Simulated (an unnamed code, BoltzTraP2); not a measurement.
## Band extrema and thermoelectric coefficients of CdCl2

How do electrons and holes move in CdCl2? Find the band edges, their curvature and the transport coefficients against doping.

Method: DFT LDA, scalar-relativistic, plane waves, PAW, in the unnamed code.

## Step 1: The starting structure

The structure is triclinic, space group P-1 (No. 2). Conventional cell: a = 3.858 Å, b = 3.858 Å, c = 6.217 Å, α = 83.27°, β = 84.05°, γ = 60.22°. Nearest to Cd lie 6 Cl at 2.65 to 2.66 Å. Nearest to Cl lie 3 Cd at 2.65 to 2.66 Å. Farther neighbours and most contacts between anions are not listed.

Coordinates:

```cif
data_structure
_symmetry_space_group_name_H-M 'P-1'
_symmetry_Int_Tables_number 2
_cell_length_a 3.8576
_cell_length_b 3.8579
_cell_length_c 6.2169
_cell_angle_alpha 83.265
_cell_angle_beta 84.048
_cell_angle_gamma 60.219
_cell_volume 79.64
loop_
_atom_site_label
_atom_site_type_symbol
_atom_site_symmetry_multiplicity
_atom_site_Wyckoff_symbol
_atom_site_fract_x
_atom_site_fract_y
_atom_site_fract_z
_atom_site_occupancy
Cd1 Cd 1 e 0.50000 0.50000 0.00000 1
Cl1 Cl 2 i 0.81185 0.80004 0.23307 1
```

## Step 2: A first look on a coarse mesh

A cheap first run: it tells metal from semiconductor and sets the mesh and the occupations of what follows.

input.yaml reads:

```yaml
crystal:
  lattice:
    - [3.857618, 0.0, 0.0]
    - [1.91618, 3.348375, 0.0]
    - [0.644674, 0.471096, 6.165453]
  atoms:
    - { symbol: Cd, position: [0.5, 0.5, 0.0] }
    - { symbol: Cl, position: [0.811845, 0.800038, 0.23307] }
    - { symbol: Cl, position: [0.188155, 0.199962, 0.76693] }
kpoints:
  mp_grid: { grid: [6, 6, 4] }
hamiltonian:
  xc: lda
scf:
  occupations: { method: gaussian, width: 0.1 }
output:
  forces: true
  stress: true
  eigenvalues: true
```

The run is started by

```bash
$ dft run input.yaml --threads 2 --pin off --max-ram 5120MiB --backend cpu --events-out ev --progress --plain --runs-dir out
```

Numbers of over 12 decimals in the logs are rounded to 6 here.

Output:

```text
Engine: dft, aarch64-unknown-linux-gnu
Pseudopotentials: kind: paw
Pseudopotential: Cd, paw, valence charge 20, recommended cutoff 420 eV (normal), Cd.paw
Pseudopotential: Cl, paw, valence charge 7, recommended cutoff 420 eV (normal), Cl.paw
Functional definition: SPW92
  exchange = slater_x
  correlation = pw_c
Crystal: 3 atoms, lattice volume = 79.638 Å³
Basis set: ecut = 420 eV, 1573 PW (Γ)
Bands: 21, of which v1, the nominal top of the filled ones, is band 17 counted from 1 (16 counted from 0)
Symmetry: 2 space group operations
Space group: P-1 (ITA 2), of the structure as read, at distance tolerance 4.3e-5 Å
k-points: 76 of 144
Non-local potential: Cd, projectors of the file, l = 0: 3, l = 1: 2, l = 2: 2, l = 3: 1
Non-local potential: Cl, projectors of the file, l = 0: 2, l = 1: 2, l = 2: 2
PAW form: soft (Blöchl's): semilocal exchange-correlation on the pseudo side does not see the compensation charge
PAW frozen core: Cd, regenerated for the run's functional, and the local potential with it (the file was generated under x = pbe(κ = 0.804, μ = 0.219515), c = pbe(β = 0.066725))
PAW frozen core: Cl, regenerated for the run's functional, and the local potential with it (the file was generated under x = pbe(κ = 0.804, μ = 0.219515), c = pbe(β = 0.066725))
PAW one-centre angular grid: Cd, 590 points (default); XC on 64 Gauss nodes
PAW one-centre angular grid: Cl, 110 points (default); XC on 64 Gauss nodes
Initial density: superposition of atomic densities (neutral atoms: chi_scale 0, normalization atom), corrected by the library's trained network
Initial wavefunctions: pseudopotential atomic-orbital guess
Functional: x = slater, c = lda
SCF iter   1: F=—  HF=-10209.144294 eV  |F-HF|=—  |Δ(HF+E_count)|=         —  Δρ=8.28e-3  dr2=5.16e-2  ethr=1.77e-3  ⟨swp⟩=5.4  Hψ=7308  notcnv=0
preconditioner: auto → Resta (q_TF=auto, 2.367 Å⁻¹)  ε∞=4.0  [insulator: Δε(μ)=3.178 eV  Ē_g=12.342 eV  σ=0.100 eV  W_gap=1.00  n_scr=22 (ndim 8)  ℏωp=21.2 eV  f_vac=0.184  D(μ)=0.00/eV (n_scr^D=0)  ε∞_Penn≈4.0]
SCF iter   2: F=—  HF=-10209.129262 eV  |F-HF|=—  |Δ(HF+E_count)|=   1.50e-2  Δρ=3.55e-3  dr2=8.68e-3  ethr=1.52e-4  ⟨swp⟩=2.0  Hψ=3040  notcnv=0
SCF iter   3: F=—  HF=-10209.126778 eV  |F-HF|=—  |Δ(HF+E_count)|=   2.48e-3  Δρ=8.92e-4  dr2=4.28e-4  ethr=2.55e-5  ⟨swp⟩=2.6  Hψ=2407  notcnv=0
SCF iter   4: F=—  HF=-10209.126726 eV  |F-HF|=—  |Δ(HF+E_count)|=   5.15e-5  Δρ=2.16e-4  dr2=4.27e-5  ethr=1.26e-6  ⟨swp⟩=2.7  Hψ=2644  notcnv=0
SCF iter   5: F=—  HF=-10209.126720 eV  |F-HF|=—  |Δ(HF+E_count)|=   5.93e-6  Δρ=6.35e-5  dr2=4.23e-6  ethr=1.26e-7  ⟨swp⟩=2.0  Hψ=2431  notcnv=0
SCF iter   6: F=—  HF=-10209.126723 eV  |F-HF|=—  |Δ(HF+E_count)|=   2.66e-6  Δρ=1.04e-5  dr2=1.99e-7  ethr=1.24e-8  ⟨swp⟩=2.0  Hψ=2051  notcnv=0
SCF iter   7: F=-10209.126723 eV  HF=-10209.126723 eV  |F-HF|=4.44e-10  |Δ(HF+E_count)|=   9.19e-8  Δρ=3.06e-6  dr2=8.89e-9  ethr=2.94e-10  ⟨swp⟩=4.3  Hψ=5613  notcnv=0
SCF 1 converged in 7 iterations: F = -10209.126723 eV  dr2 = 8.89e-9
  greatest PAW one-centre occupation: 1.000 electrons in one spin orbital (limit 2), on the Cd atom at site 0 (counted from 0), in its partial waves of l = 0
SCF converged after 7 iterations
Free energy (F): -10209.126723 eV
Harris-Foulkes:  -10209.126723 eV  (|F-HF|=4.44e-10)
Internal energy: -10209.126723 eV  (E = F + TS)
E sigma→0 (E₀):  -10209.126723 eV
Fermi energy:    4.471910 eV
--- Per-component energies (eV) ---
  E_band       = -599.810244
  E_kinetic    = 824.850695
  E_local      = -5325.250475  (includes V_loc(G=0)·N_el)
  E_nonlocal   = 103.179344
  E_hartree    = 2399.618130
  E_xc         = -385.218576
  E_vxc        = -461.503856  (∫ρ·V_xc dr)
  E_paw        = -5199.388581  (= ΣΔE_a)
  E_vpaw       = -540.322547  (= ΣTr[D̂ρ^β])
  E_aug_tail   = 0.000209  (compensation charges beyond the density's cutoff)
  E_ewald      = -2628.065022
  E_core_change = 1.147552  (= ΣΔE_core)
  E_smearing   = -0.000000  (= −TS)
  E_closure    = 0.000000  (closes the sum)
  Σ components = -10209.126723   (vs F -10209.126723, Δ=0.00e0)
--- Forces (eV/Å), atoms counted from 1 ---
  atom   1  Cd     0.00000000     0.00000000     0.00000000
  atom   2  Cl    -0.00444521     0.00673186    -0.37083198
  atom   3  Cl     0.00444521    -0.00673186     0.37083198
  max |Σ_I F_I| component: 0.00e0 eV/Å
--- Stress (GPa, compression-positive) ---
       -3.559731       0.047334      -0.016828
        0.047334      -3.614787       0.006678
       -0.016829       0.006678      -2.895232
  P = ⅓ Tr σ = -3.3566 GPa (-33.566 kbar)
--- Band table (eV; the first three rows and the last of 76) ---
  k-point 0: bands = [... 13 lower, 2.2670, 2.5951, 2.7144, 2.7974, 6.1045, 8.8173, 11.7834, 11.8864]
  k-point 1: bands = [... 13 lower, 2.2042, 2.2265, 2.7811, 2.7855, 6.5542, 8.7639, 11.7826, 11.8209]
  k-point 2: bands = [... 13 lower, 2.1553, 2.2397, 2.7711, 2.8369, 7.0224, 8.6504, 11.7824, 11.7879]
  k-point 75: bands = [... 13 lower, 1.4055, 1.7645, 2.3983, 2.6323, 7.4045, 9.7763, 11.5899, 12.4649]
```

The job ended after 5.5 s (2 threads of Arm Neoverse N1, shared host; peak memory 0.37 GiB).

Reading the cycles: dr2 is the Hartree energy of the density residual (eV), the measure of convergence; HF is the Harris–Foulkes estimate of the energy, which meets the free energy F at convergence.

This step gave:

```yaml
free_energy: -10209.1267 eV
pressure: -3.357 GPa
energy_per_atom: -3403.0422 eV
volume_per_atom: 26.55 Å³
vbm_k: 0, 0, -0.5
cbm_k: 0, 0, 0
gap_on_the_ground_state_mesh: 3.268 eV
direct_gap_on_the_ground_state_mesh: 3.307 eV
```

Force by atom:

```csv
atom,x (eV/Å),y (eV/Å),z (eV/Å),size
Cd1,0.000,0.000,0.000,0.000
Cl2,-0.004,0.007,-0.371,0.371
Cl3,0.004,-0.007,0.371,0.371
```

The cell starts stretched (-3.4 GPa), and the mesh shows a gap of 3.27 eV.

## Step 3: Relaxing the structure

Band edges move by tens of meV for each per cent of volume, so cell and ions are relaxed before anything is read from the bands.

input.yaml, the sections that differ from step 2:

```yaml
kpoints:
  mp_grid: { grid: [8, 8, 4] }
scf:
  occupations: { method: gaussian, width: 0.02 }
relax:
  adjacent_minimum: "off"
  f_tol: 0.005
  max_steps: 80
  cell: { stress_tol: 0.05 }
# crystal, hamiltonian, output: as in step 2
```

Output:

```text
[...]
Crystal: 3 atoms, lattice volume = 79.638 Å³
Basis set: ecut = 420 eV, 1573 PW (Γ)
Bands: 21, of which v1, the nominal top of the filled ones, is band 17 counted from 1 (16 counted from 0)
Symmetry: 2 space group operations
[...]
k-points: 132 of 256
[...]
SCF iter   1: F=—  HF=-10209.144331 eV  |F-HF|=—  |Δ(HF+E_count)|=         —  Δρ=8.30e-3  dr2=5.16e-2  ethr=1.77e-3  ⟨swp⟩=6.1  Hψ=13079  notcnv=0
[...]
SCF iter   7: F=-10209.126875 eV  HF=-10209.126875 eV  |F-HF|=3.81e-9  |Δ(HF+E_count)|=   7.84e-8  Δρ=3.72e-6  dr2=1.34e-8  ethr=2.94e-10  ⟨swp⟩=4.2  Hψ=8943  notcnv=0
SCF 1 converged in 7 iterations: F = -10209.126875 eV  dr2 = 1.34e-8
[...]
relax step   1: F+E_penalty+E_count = -10209.12687543 eV  Δ(F+E_penalty+E_count) = +0.000e0 eV  max|allowed force component| = 3.708e-1 eV/Å  Δτ_max = 0.0000 Å  P = -3.358 GPa  Ω = 79.638 Å³  (7 SCF iters, dr2 threshold 1.00e-7 eV, accepted)
Crystal: 3 atoms, lattice volume = 73.608 Å³
Basis set: ecut = 420 eV, 1451 PW (Γ)
[...]
iter 1 solved again at ethr=7.85e-5 eV; its pass at ethr=3.10e-3 eV (dr2=2.67e-2 eV) is discarded
[...]
SCF iter   6: F=-10209.178750 eV  HF=-10209.178750 eV  |F-HF|=4.79e-8  |Δ(HF+E_count)|=   1.12e-6  Δρ=9.34e-6  dr2=7.98e-8  ethr=8.82e-10  ⟨swp⟩=5.2  Hψ=12146  notcnv=0
SCF 2 converged in 6 iterations: F = -10209.178750 eV  dr2 = 7.98e-8
relax step   2: F+E_penalty+E_count = -10209.17875009 eV  Δ(F+E_penalty+E_count) = -5.187e-2 eV  max|allowed force component| = 2.932e-1 eV/Å  Δτ_max = 0.0199 Å  P = +1.168 GPa  Ω = 73.608 Å³  energy of the carried Pulay correction = +4.283e-4 eV  (6 SCF iters, dr2 threshold 3.00e-7 eV, accepted)
Crystal: 3 atoms, lattice volume = 72.075 Å³
Basis set: ecut = 420 eV, 1409 PW (Γ)
[...]
SCF iter   6: F=-10209.194143 eV  HF=-10209.194143 eV  |F-HF|=1.41e-8  |Δ(HF+E_count)|=   6.43e-7  Δρ=1.01e-5  dr2=6.67e-8  ethr=8.82e-10  ⟨swp⟩=5.2  Hψ=12086  notcnv=0
SCF 3 converged in 6 iterations: F = -10209.194143 eV  dr2 = 6.67e-8
relax step   3: F+E_penalty+E_count = -10209.19414318 eV  Δ(F+E_penalty+E_count) = -1.539e-2 eV  max|allowed force component| = 2.773e-2 eV/Å  Δτ_max = 0.0737 Å  P = -0.098 GPa  Ω = 72.075 Å³  energy of the carried Pulay correction = +5.427e-4 eV  (6 SCF iters, dr2 threshold 3.00e-7 eV, accepted)
[... from here on, the SCF cycles and remarks between the steps are left out ...]
relax step   4: F+E_penalty+E_count = -10209.19719404 eV  Δ(F+E_penalty+E_count) = -3.051e-3 eV  max|allowed force component| = 2.271e-2 eV/Å  Δτ_max = 0.0253 Å  P = -0.091 GPa  Ω = 71.510 Å³  energy of the carried Pulay correction = +5.854e-4 eV  (5 SCF iters, dr2 threshold 3.00e-7 eV, accepted)
relax step   5: F+E_penalty+E_count = -10209.20374657 eV  Δ(F+E_penalty+E_count) = -6.553e-3 eV  max|allowed force component| = 2.190e-2 eV/Å  Δτ_max = 0.0955 Å  P = +0.157 GPa  Ω = 69.553 Å³  energy of the carried Pulay correction = +7.359e-4 eV  (6 SCF iters, dr2 threshold 3.00e-7 eV, accepted)
relax step   6: F+E_penalty+E_count = -10209.20461742 eV  Δ(F+E_penalty+E_count) = -8.709e-4 eV  max|allowed force component| = 3.898e-2 eV/Å  Δτ_max = 0.0654 Å  P = +0.188 GPa  Ω = 68.775 Å³  energy of the carried Pulay correction = +7.969e-4 eV  (5 SCF iters, dr2 threshold 3.00e-7 eV, accepted)
relax step   7: F+E_penalty+E_count = -10209.20604145 eV  Δ(F+E_penalty+E_count) = -1.424e-3 eV  max|allowed force component| = 1.859e-2 eV/Å  Δτ_max = 0.0193 Å  P = -0.014 GPa  Ω = 69.426 Å³  energy of the carried Pulay correction = +7.458e-4 eV  (5 SCF iters, dr2 threshold 3.00e-7 eV, accepted)
relax step   8: F+E_penalty+E_count = -10209.20802216 eV  Δ(F+E_penalty+E_count) = -1.981e-3 eV  max|allowed force component| = 2.532e-3 eV/Å  Δτ_max = 0.0259 Å  P = +0.014 GPa  Ω = 69.414 Å³  energy of the carried Pulay correction = +7.468e-4 eV  (5 SCF iters, dr2 threshold 2.73e-7 eV, accepted)
relax step   9: F+E_penalty+E_count = -10209.20815933 eV  Δ(F+E_penalty+E_count) = -1.372e-4 eV  max|allowed force component| = 9.177e-4 eV/Å  Δτ_max = 0.0091 Å  P = +0.002 GPa  Ω = 69.460 Å³  energy of the carried Pulay correction = +7.432e-4 eV  (5 SCF iters, dr2 threshold 1.34e-8 eV, accepted)
relax step  10: F+E_penalty+E_count = -10209.20817363 eV  Δ(F+E_penalty+E_count) = -1.430e-5 eV  max|allowed force component| = 1.913e-4 eV/Å  Δτ_max = 0.0044 Å  P = +0.001 GPa  Ω = 69.462 Å³  energy of the carried Pulay correction = +7.430e-4 eV  (7 SCF iters, accepted)
[...]
SCF iter   5: F=-10209.207464 eV  HF=-10209.207464 eV  |F-HF|=3.64e-12  |Δ(HF+E_count)|=  2.26e-10  Δρ=1.73e-7  dr2=1.30e-11  ethr=1.00e-12  ⟨swp⟩=5.9  Hψ=12136  notcnv=0
SCF 11 converged in 5 iterations: F = -10209.207464 eV  dr2 = 1.30e-11
relax step  11: F+E_penalty+E_count = -10209.20746419 eV  Δ(F+E_penalty+E_count) = +7.094e-4 eV  max|allowed force component| = 1.615e-4 eV/Å  Δτ_max = 0.0000 Å  P = +0.000 GPa  Ω = 69.462 Å³  stress off target by 1.44e-3 GPa  SCF on the basis re-selected at this cell (its energy is not comparable with the rows above)  (5 SCF iters)
basis re-selected at this cell: Δ(F+E_penalty+E_count) = +7.094e-4 eV, ΔP = -0.000 GPa vs the last step (what re-selecting the basis moved, of the pressure what is left beyond the Pulay correction that the steps carried, after the strain that the cell walked since its last selection, with what the two solves' SCF thresholds leave and, on support functions, any second-order correction that the steps lacked; it is no measure of the basis error at this ecutwfc). The dense FFT grid was sized anew with the basis: this SCF ran on 27×27×40 points, the steps before it on 27×27×45, so part of this shift can come from that change (see relax.cell in the input reference). [rest of the remark cut]
SCF converged after 5 iterations
Free energy (F): -10209.207464 eV
[...]
Internal energy: -10209.207464 eV  (E = F + TS)
E sigma→0 (E₀):  -10209.207464 eV
Fermi energy:    6.251684 eV
[...]
--- Forces (eV/Å), atoms counted from 1 ---
  atom   1  Cd     0.00000000     0.00000000     0.00000000
  atom   2  Cl     0.00007574     0.00016153    -0.00007301
  atom   3  Cl    -0.00007574    -0.00016153     0.00007301
  max |Σ_I F_I| component: 0.00e0 eV/Å
--- Stress (GPa, compression-positive) ---
        0.000786       0.000587      -0.000422
        0.000587       0.000874       0.000622
       -0.000422       0.000622      -0.000379
  P = ⅓ Tr σ = 0.0004 GPa (0.004 kbar)
--- Band table (eV; the first three rows and the last of 132) ---
  k-point 0: bands = [... 13 lower, 3.8440, 4.3699, 4.3734, 4.3737, 7.9583, 10.4643, 13.7094, 13.7101]
  k-point 1: bands = [... 13 lower, 3.7664, 3.7667, 4.4674, 4.4675, 8.5971, 10.5067, 13.5801, 13.5806]
  k-point 2: bands = [... 13 lower, 3.7055, 3.7059, 4.5449, 4.5451, 9.2638, 10.4594, 13.4640, 13.4642]
  k-point 131: bands = [... 13 lower, 2.9589, 3.3985, 4.1951, 4.2743, 9.1710, 11.0800, 13.4067, 14.2411]
--- Relaxed structure (10 steps of the walk, 10 accepted, 1 SCFs on fresh bases) ---
  F+E_penalty+E_count = -10209.20746419 eV   max|allowed force component| = 1.615e-4 eV/Å   (the final SCF, on the basis selected at the relaxed cell)
  cell:  # Å, volume = 69.4616 Å³
    - [3.758917, 0.003054, -0.202525]
    - [1.869804, 3.259030, -0.228968]
    - [0.304865, 0.222455, 5.647612]
  atoms:
    - { symbol: Cd, position: [0.500000, 0.500000, 0.0] }
    - { symbol: Cl, position: [0.833301, 0.833304, 0.250540] }
    - { symbol: Cl, position: [0.166699, 0.166696, 0.749460] }
```

Wall time 1.7 min (2 threads); peak memory 0.47 GiB.

Relaxation path:

```csv
step,energy less that of the first step (eV),largest force component (eV/Å),pressure (GPa),volume (Å³)
1,0.0000,0.3708,-3.36,79.64
2,-0.0519,0.2932,1.17,73.61
3,-0.0673,0.0277,-0.10,72.07
4,-0.0703,0.0227,-0.09,71.51
5,-0.0769,0.0219,0.16,69.55
6,-0.0777,0.0390,0.19,68.77
7,-0.0792,0.0186,-0.01,69.43
8,-0.0811,0.0025,0.01,69.41
9,-0.0813,0.0009,0.00,69.46
10,-0.0813,0.0002,0.00,69.46
11*,-0.0806,0.0002,0.00,69.46
```

Relaxation steps marked * repeat the geometry before them on a plane-wave basis chosen anew for their cell, so energy and pressure can jump there.

The run keeps the 2 symmetry operations that it works with, so distortions that break them were not tested.

```csv
cell as run,before,after,change
a (Å),3.858,3.764,-2.4 %
b (Å),3.858,3.764,-2.4 %
c (Å),6.217,5.660,-9.0 %
α (°),83.27,89.99,+8.1 %
β (°),84.05,89.99,+7.1 %
γ (°),60.22,60.00,-0.4 %
volume (Å³/atom),26.55,23.15,-12.8 %
```

The atoms that moved most (Å, as changes of fractional coordinates times the final cell):

```csv
atom,dx,dy,dz,length
Cl2,0.148,0.112,0.087,0.205
Cl3,-0.148,-0.112,-0.087,0.205
```

Final coordinates:

```xyz
3
Lattice="3.7589 0.0031 -0.2025 1.8698 3.2590 -0.2290 0.3049 0.2225 5.6476" Properties=species:S:1:pos:R:3 pbc="T T T"
Cd    2.8144    1.6310   -0.2157
Cl    4.7668    2.7740    1.0554
Cl    1.1668    0.7105    4.1607
```

Numbers from this step:

```yaml
free_energy: -10209.2075 eV
pressure: 4.27e-4 GPa
energy_per_atom: -3403.0692 eV
volume_per_atom: 23.15 Å³
gap_on_the_ground_state_mesh: 3.413 eV
direct_gap_on_the_ground_state_mesh: 3.585 eV
```

The relaxation ends with a largest force component of 1.6e-4 eV/Å and a pressure of 0.00 GPa.

## Step 4: Relaxing the structure

This relaxation starts from the cell in which the run before ended, with a plane-wave basis chosen for that cell.

input.yaml, the sections that differ from step 3:

```yaml
crystal:
  lattice:
    - [3.7589172542, 0.0030540038, -0.2025254064]
    - [1.8698035974, 3.259029717, -0.228967698]
    - [0.3048653538, 0.2224551175, 5.6476120117]
  atoms:
    - { symbol: Cd, position: [0.5, 0.5, 0.0] }
    - { symbol: Cl, position: [0.8333009562, 0.833303993, 0.2505401833] }
    - { symbol: Cl, position: [0.1666990438, 0.166696007, 0.7494598167] }
# kpoints, hamiltonian, scf, output, relax: as in step 3
```

Output:

```text
[...]
Crystal: 3 atoms, lattice volume = 69.462 Å³
Basis set: ecut = 420 eV, 1375 PW (Γ)
Bands: 21, of which v1, the nominal top of the filled ones, is band 17 counted from 1 (16 counted from 0)
Symmetry: 2 space group operations
[...]
k-points: 132 of 256
[...]
--- Relaxed structure (1 steps of the walk, 1 accepted, 1 SCFs on fresh bases) ---
[...]
cell:  # Å, volume = 69.4616 Å³
    - [3.7589172542, 0.0030540038, -0.2025254064]
    - [1.8698035974, 3.259029717, -0.228967698]
    - [0.3048653538, 0.2224551175, 5.6476120117]
  atoms:
    - { symbol: Cd, position: [0.500000, 0.5, -6.938893903907228e-18] }
    - { symbol: Cl, position: [0.833301, 0.833303993, 0.2505401833] }
    - { symbol: Cl, position: [0.166699, 0.166696, 0.749460] }
[key lines of the parts left out:]
SCF converged after 5 iterations
Free energy (F): -10209.207464 eV
Fermi energy:    6.251682 eV
P = ⅓ Tr σ = 0.0004 GPa (0.004 kbar)
```

Run time: 17 s. Hardware: 2 threads; peak memory 0.44 GiB.

Little changed from the start: no atom moved by 0.005 Å and no cell edge by 0.1 %.

Numbers from this step:

```
pressure : 4.20e-4 GPa
```

## Step 5: Tight relaxation

The runs that follow take small differences, which need a base closer to rest than an ordinary relaxation gives.

input.yaml: that of step 4 with these lines changed.

```diff
@@ -14,3 +14,3 @@
 scf:
-  occupations: { method: gaussian, width: 0.02 }
+  occupations: { method: fixed }
 output:
@@ -21,4 +21,4 @@
   adjacent_minimum: "off"
-  f_tol: 0.005
-  max_steps: 80
-  cell: { stress_tol: 0.05 }
+  f_tol: 0.001
+  max_steps: 60
+  cell: { stress_tol: 0.01 }
```

Output:

```text
[...]
Crystal: 3 atoms, lattice volume = 69.462 Å³
Basis set: ecut = 420 eV, 1375 PW (Γ)
Bands: 21, of which v1, the nominal top of the filled ones, is band 17 counted from 1 (16 counted from 0)
Symmetry: 2 space group operations
[...]
k-points: 132 of 256
[...]
--- Relaxed structure (1 steps of the walk, 1 accepted, 1 SCFs on fresh bases) ---
[...]
cell:  # Å, volume = 69.4616 Å³
    - [3.7589172542, 0.0030540038, -0.2025254064]
    - [1.8698035974, 3.259029717, -0.228967698]
    - [0.3048653538, 0.2224551175, 5.6476120117]
  atoms:
    - { symbol: Cd, position: [0.500000, 0.5, -6.938893903907228e-18] }
    - { symbol: Cl, position: [0.833301, 0.833303993, 0.2505401833] }
    - { symbol: Cl, position: [0.166699, 0.166696, 0.749460] }
[key lines of the parts left out:]
SCF converged after 6 iterations
Free energy (F): -10209.207464 eV
Fermi energy:    4.545053 eV
P = ⅓ Tr σ = 0.0004 GPa (0.004 kbar)
```

Run time: 17 s. Hardware: 2 threads; peak memory 0.43 GiB.

Little changed from the start: no atom moved by 0.005 Å and no cell edge by 0.1 %.

This step gave:

```yaml
pressure: 4.25e-4 GPa
```

(Part 1 of 3 ends here.)

[Launcher and loader lines and one remark on files are left out of these logs.]

[Logs are printed without paths, hosts, clocks, repeated set-up lines and the standing remarks that a program may print on its own settings, such as how far it seeks lower states.]

[Hosts, paths, dates, database ids (printed as entryN), source tags and the programs' standing remarks are cut or masked in the printed files.]
